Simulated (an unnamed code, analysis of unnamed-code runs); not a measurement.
# V_S (site 2) in Li9S3N (Pm-3m), charge 0, part 2 of 2

Wanted: the geometry of V_S (site 2) at charge 0 in Li9S3N (Pm-3m), and the states that it brings. We take a cell of 78 host atoms with 1 S taken out.

unnamed code; plane-wave PAW DFT, PBEsol; relaxation and single points of a defect supercell.

So far: Set-up; Relaxing the atoms, PBEsol.

### Step 3. Levels and charges at this geometry

Level of this step: plane-wave PAW DFT, PBEsol; single point of a neutral defect supercell on the structure relaxed with PBEsol (unnamed code).

Defect states can disperse in a cell of this size, so the energy is taken again at a 2×2×2 shifted mesh, on the relaxed structure. This run also reports how far each state near the gap is spread.

The sampling is now a 2×2×2 shifted mesh.

q0.point/input.yaml

```yaml
crystal:
  checkpoint: "../q0.relax_smeared.run"
  host: checkpoint
basis:
  ecutwfc: 520
  xc_grid: 2
hamiltonian:
  xc: pbesol
kpoints:
  mp_grid: { grid: [2, 2, 2], shift: [0.5, 0.5, 0.5] }
scf:
  occupations: { method: fermi_dirac, width: 0.01 }
  max_iter: 60
output:
  forces: true
  eigenvalues: true
  charged_corrections:
    epsilon: 4.54
    static_epsilon: 11.18
    defect_position: [0.666667, 0.833333, 0.5]
  eigenstates: { localisation: true }
  populations: true
  band_densities: [{ bands: [v1, v1] }, { bands: [c1, c1] }]
  write_density: true
  write_potential: true
  volumetric_format: npy
checkpoint:
  read: "../q0.relax_smeared.run"
  write: "../q0.point.run"
  compress: false
  write_wavefunctions: false
  write_every: 100000
```

Command:

```console
dft run input.yaml --threads 4 --pin off --max-ram 7536MiB --backend cpu --events-out ev --progress --plain --runs-dir out
```

Numbers of over 12 decimals in the logs are rounded to 6 here.

Output:

```text
[...]
crystal.checkpoint: the structure is that of <dir>, a `relax` run, at its step 6: its result, under pbesol at a charge of 0 e; 77 atoms read, 0 with a starting moment; crystal.structure_sha256 for this input is
[...]
Crystal: 77 atoms, lattice volume = 973.802 Å³
Basis set: ecut = 520 eV, 26229 PW (Γ), exchange–correlation on 192×120×180 points (8 copies of the dense FFT grid, shifted against one another)
Bands: 224, of which v1, the nominal top of the filled ones, is band 147 counted from 1 (146 counted from 0)
Symmetry: 1 space group operations
[...]
k-points: 4 of 8 (time reversal used)
[...]
Stability of the state it starts from, as read at its close in the unpolarized treatment: not read negative (Ritz values of 1 − χ₀K, real part plus size of imaginary part, from 1.0 to 1.6, by its mixing steps under no symmetry)
[...]
iter 1 solved again at ethr=5.21e-5 eV; its pass at ethr=3.10e-3 eV (dr2=1.53e-1 eV) is discarded
[...]
SCF iter   6: F=-28354.574130 eV  HF=-28354.574130 eV  |F-HF|=2.55e-8  |Δ(HF+E_count)|=   2.21e-8  Δρ=2.60e-6  dr2=9.90e-8  ethr=3.40e-11  ⟨swp⟩=19.2  Hψ=6932  notcnv=0
SCF 1 converged in 6 iterations: F = -28354.574130 eV  dr2 = 9.90e-8
[...]
SCF converged after 6 iterations
Free energy (F): -28354.574130 eV
[...]
Internal energy: -28354.574130 eV  (E = F + TS)
E sigma→0 (E₀):  -28354.574130 eV
Fermi energy:    5.660271 eV
[...]
--- Forces (eV/Å), atoms counted from 1 ---
  atom   1  Li    -0.00753722    -0.00609271    -0.07183357
  atom   2  Li     0.00981759     0.00431504    -0.07082606
  atom   3  Li    -0.06242993     0.06345035     0.10110880
  [... 5 atoms left out ...]
  atom   9  Li    -0.06011587    -0.05634028     0.08370275
  [... 11 atoms left out ...]
  atom  21  Li     0.00136224     0.00036431     0.07572954
  [... 2 atoms left out ...]
  atom  24  Li     0.05414022    -0.06299556     0.10074966
  [... 1 atom left out ...]
  atom  26  Li     0.05576710     0.06364994     0.08419572
  [... 17 atoms left out ...]
  atom  44  Li     0.06120245     0.06057002    -0.08481008
  [... 6 atoms left out ...]
  atom  51  Li     0.06387118    -0.06458401    -0.09989006
  [... 2 atoms left out ...]
  atom  54  Li    -0.05391162     0.06300988    -0.10082491
  [... 2 atoms left out ...]
  atom  57  Li    -0.06206649    -0.06059178    -0.08629572
  [... 2 atoms left out ...]
  atom  60  Li    -0.00128163     0.00140510    -0.07364895
  [... 17 atoms left out ...]
  max |Σ_I F_I| component: 9.34e-7 eV/Å
--- Band table (eV) ---
[...]
[... further k-points left out ...]
--- Löwdin populations: 77 sites ---
  site symbol       q [e]
     0     Li      2.3648
     1     Li      2.3648
     2     Li      2.4312
  [... 5 atoms left out ...]
     8     Li      2.4345
  [... 11 atoms left out ...]
    20     Li      2.4117
  [... 2 atoms left out ...]
    23     Li      2.4316
  [... 1 atom left out ...]
    25     Li      2.4343
  [... 17 atoms left out ...]
    43     Li      2.4337
  [... 6 atoms left out ...]
    50     Li      2.4311
  [... 2 atoms left out ...]
    53     Li      2.4317
  [... 2 atoms left out ...]
    56     Li      2.4335
  [... 2 atoms left out ...]
    59     Li      2.4117
  [... 17 atoms left out ...]
  spilling = 0.017109 (of n_electrons = 294.000000)
--- Band densities, each state counted as filled ---
  window                                       electrons  max residual (eV)  cut levels
  bands: [v1, v1]                               2.000000             2.9e-9           0
  bands: [c1, c1]                               2.000000             4.0e-4           0
```

Run time: 46 s. Hardware: 4 threads of Intel Xeon Platinum 8488C (Sapphire Rapids), shared host; peak memory 5.2 GiB; 2.9 min of CPU time.

Under PBEsol at a 2×2×2 shifted mesh the largest force component on this structure is 0.10 eV/Å, so it isn't at rest in these settings.

From eigenstates.tsv, first k-point; energies on the run's zero. The participation number counts the atoms that a state is spread over, of 77; bands count from 0.

| spin | band | energy (eV) | occupation | participation | largest share on | share |
| --- | --- | --- | --- | --- | --- | --- |
| both | 141 | 3.235 | 2.00 | 15.5 | N39 | 0.14 |
| both | 142 | 3.253 | 2.00 | 12.1 | N37 | 0.19 |
| both | 143 | 3.267 | 2.00 | 15.5 | N39 | 0.13 |
| both | 144 | 3.277 | 2.00 | 14.1 | N39 | 0.17 |
| both | 145 | 3.309 | 2.00 | 19.5 | N77 | 0.10 |
| both | 146 | 4.863 | 2.00 | 16.8 | Li24 | 0.08 |
| both | 147 | 6.622 | 0.00 | 67.4 | Li54 | 0.02 |
| both | 148 | 6.749 | 0.00 | 65.7 | Li26 | 0.04 |
| both | 149 | 6.950 | 0.00 | 47.1 | Li24 | 0.05 |
| both | 150 | 6.984 | 0.00 | 32.6 | Li9 | 0.06 |
| both | 151 | 7.166 | 0.00 | 56.1 | Li59 | 0.04 |

Under PBEsol at the first k-point of a 2×2×2 shifted mesh, the highest filled state is spread over 17 of 77 atoms, and the lowest empty one, 1.76 eV above it, is spread over 67 of 77 atoms.

Valence electrons by atom (Löwdin), nearest atoms first, with the excess over far atoms of the same element, which can also hold differences between inequivalent host sites (the log counts sites from 0):

| atom | distance from the centre (Å) | electrons | excess |
| --- | --- | --- | --- |
| Li9 | 2.49 | 2.435 | 0.070 |
| Li26 | 2.49 | 2.434 | 0.070 |
| Li57 | 2.49 | 2.434 | 0.069 |
| Li44 | 2.49 | 2.434 | 0.069 |
| Li54 | 2.51 | 2.432 | 0.067 |
| Li3 | 2.51 | 2.431 | 0.067 |
| Li24 | 2.51 | 2.432 | 0.067 |
| Li51 | 2.51 | 2.431 | 0.067 |

Smooth density of the highest filled band in the bc plane at fractional x = 0.667, through the centre, with atoms of Li and S and N within 0.45 Å of it.

Ten steps, logarithmic in the rise over the least value, from '_' (0.000 Å⁻³) to '@' (0.053 Å⁻³), each cell a mean:
```
________..--==--==--::__________..........__
__________............____________......____
____________________________________________
__________________________________......____
____......................________--++--..__
____..::::::::..::::::::..____....--++==....
::__..::----::::::------..__::==++******++==
++--..--==----------====::::++**##%%%%%%####
##++==**++==--::----==**++==##%%%%@@@@@@%%%%
%%##++++====--::--====++==##%%@@@@@@@@@@@@@@
@@%%**====++**==****==--++%%@@@@@@@@@@@@@@@@
@@%%##++++##@@%%@@%%++++**%%@@@@@@@@@@@@@@@@
@@%%##++==##%%##%%##++==**%%@@@@@@@@@@@@@@@@
@@%%**--======--==++==--++##%%@@@@@@@@@@@@@@
%%**++**++==--::--====**++**%%%%@@@@@@@@@@%%
**==--++====--------==++==--**##%%%%@@%%%%##
==::..--------::--------....==++##########**
..__..::::::::::::::::::..__..--====++====--
____..::::..........::::..________--++==____
____........________......________::--::____
____________________________________..______
____________________________________..______
________..::::::::::..____________........__
________..--++==++==::..________....__....__
```
Columns run along b (7.7 Å), rows up along c (10.9 Å). Atoms in or near the plane, at fractional coordinates: Li at (0.55, 0.39), Li at (0.12, 0.11), Li at (0.55, 0.11), Li at (0.83, 0.24), Li at (0.12, 0.39), S at (0.83, 0.00), N at (0.33, 0.00), Li at (0.55, 0.89), Li at (0.12, 0.61), Li at (0.55, 0.61), Li at (0.83, 0.76), Li at (0.12, 0.89), N at (0.33, 0.50).

Smooth density of the lowest empty band in the bc plane at fractional x = 0.667, through the centre, with atoms of Li and S and N within 0.45 Å of it.

Ten steps, logarithmic in the rise over the least value, from '0' (0.00 × 1e-2 Å⁻³) to '9' (1.61 × 1e-2 Å⁻³), each cell a mean:
```
2111356675321113442443
1111222122211112221232
1122121112112111110011
1001222222210011100011
1001222222210011112111
1000122222110011124212
2000112221100012322232
3101111111110123444443
4334210001134234444444
5434222222234455433345
5543356665434555432245
6654479998545565420245
5554478897544555421245
5533345454333455432345
4344221011244344443444
3222110001122234444444
2100111111100123333333
1000122222100012223222
1000122222210011113211
1001222222210011100011
1101222222210011100011
1122121012112111210111
1111244344311112332333
2111368786421123552454
```
Columns run along b (7.7 Å), rows up along c (10.9 Å). Atoms in or near the plane, at fractional coordinates: Li at (0.55, 0.39), Li at (0.12, 0.11), Li at (0.55, 0.11), Li at (0.83, 0.24), Li at (0.12, 0.39), S at (0.83, 0.00), N at (0.33, 0.00), Li at (0.55, 0.89), Li at (0.12, 0.61), Li at (0.55, 0.61), Li at (0.83, 0.76), Li at (0.12, 0.89), N at (0.33, 0.50).

Electrostatic potential energy in the bc plane at fractional x = 0.667, through the centre, with atoms of Li and S and N within 0.45 Å of it. With pseudopotentials it is smooth inside the atoms' cores, unlike the true potential.

Values in eV, 13 rows by 16 columns, each cell a mean:
```
  3  -6  -6   3  -6 -18  -8   4  -5  -6   2   1 -17 -25 -19   0
 -1 -19 -22  -3   6   8   7  -1 -21 -21  -2   5   4   3   4   5
  5   3   3   6   7   7   7   6   3   3   5   3  -8 -19  -9   3
  5   5   5   6   7   8   7   6   5   5   5   4  -7 -17  -8   3
  0 -15 -18  -1   6   8   7   0 -16 -16  -1   5   6   6   6   6
  2 -11 -12   1   1  -7   0   2 -11 -12   1   7   9   9   9   7
  6   4   5   6 -18 -33 -21   6   5   4   6   8   9   9   9   8
  0 -17 -19  -1   5   2   5   0 -18 -18  -1   6   8   9   8   7
  2  -8 -10   1   6   7   7   2  -9  -9   1   5   5   4   5   5
  6   6   6   7   7   8   7   7   6   6   6   3 -11 -25 -12   2
  4   0  -1   4   7   7   7   4  -1  -1   4   4  -3 -11  -4   3
 -1 -21 -24  -3   6   7   7  -2 -23 -23  -3   5   3   0   3   5
  4   0   0   5 -13 -27 -16   5   0  -1   4  -1 -24 -28 -25  -2
```
Columns run along b (7.7 Å; values clipped at the 3rd and 97th percentile), rows up along c (10.9 Å). Atoms in or near the plane, at fractional coordinates: Li at (0.55, 0.39), Li at (0.12, 0.11), Li at (0.55, 0.11), Li at (0.83, 0.24), Li at (0.12, 0.39), S at (0.83, 0.00), N at (0.33, 0.00), Li at (0.55, 0.89), Li at (0.12, 0.61), Li at (0.55, 0.61), Li at (0.83, 0.76), Li at (0.12, 0.89), N at (0.33, 0.50).

### Step 4. Summary of results

```yaml
charge: 0
total_moment: none, the run has no spin polarisation
energy_gained_in_the_first_finished_relaxation_of_this_state_as_set_up: 0.23 eV, from the randomly displaced start
largest_displacement_from_the_ideal_sites: 0.14 Å
atoms_nearest_to_the_centre: Li 2.49, Li 2.49, Li 2.49, Li 2.49, Li 2.51, Li 2.51, Li 2.51, Li 2.51 Å
highest_filled_state_at_the_first_k_point: spread over 17 of 77 atoms
lowest_empty_state_at_the_first_k_point: 1.76 eV above it, spread over 67 of 77 atoms
```

What this shows: At charge 0 the cell relaxes by 0.23 eV from its start (a figure that depends in part on that start) in its first finished relaxation; after the last one (PBEsol) atoms stand up to 0.14 Å from the ideal sites; at the first k-point the highest filled state is spread over 17 of 77 atoms and the lowest empty one lies 1.76 eV above it. place-levels (PBEsol) holds charge 0 at 0 μB, and puts (+1/0) at 1.29 eV above the valence top, with a gap of 2.35 eV. The energy fell by 0.226 eV from the randomly displaced start; against the sites as typed, Li21 ends farthest off, by 0.14 Å, once the mean shift is taken out. What this leaves open: the images are only 7.7 Å apart; PBEsol makes the gap too small and tends to spread out bound carriers; force components of up to 0.10 eV/Å remain in a run at the final settings.

[Logs are printed without paths, hosts, clocks, repeated set-up lines and the standing remarks that a program may print on its own settings, such as how far it seeks lower states.]

[Hosts, paths, dates, database ids (printed as entryN), source tags and the programs' standing remarks are cut or masked in the printed files.]

[A defect's name tells the site on which it was built; relaxed atoms can leave that site.]

[For some hosts the program warned that the k-mesh of the response run may be too coarse for force constants and the static dielectric constant; such warnings are not shown here.]
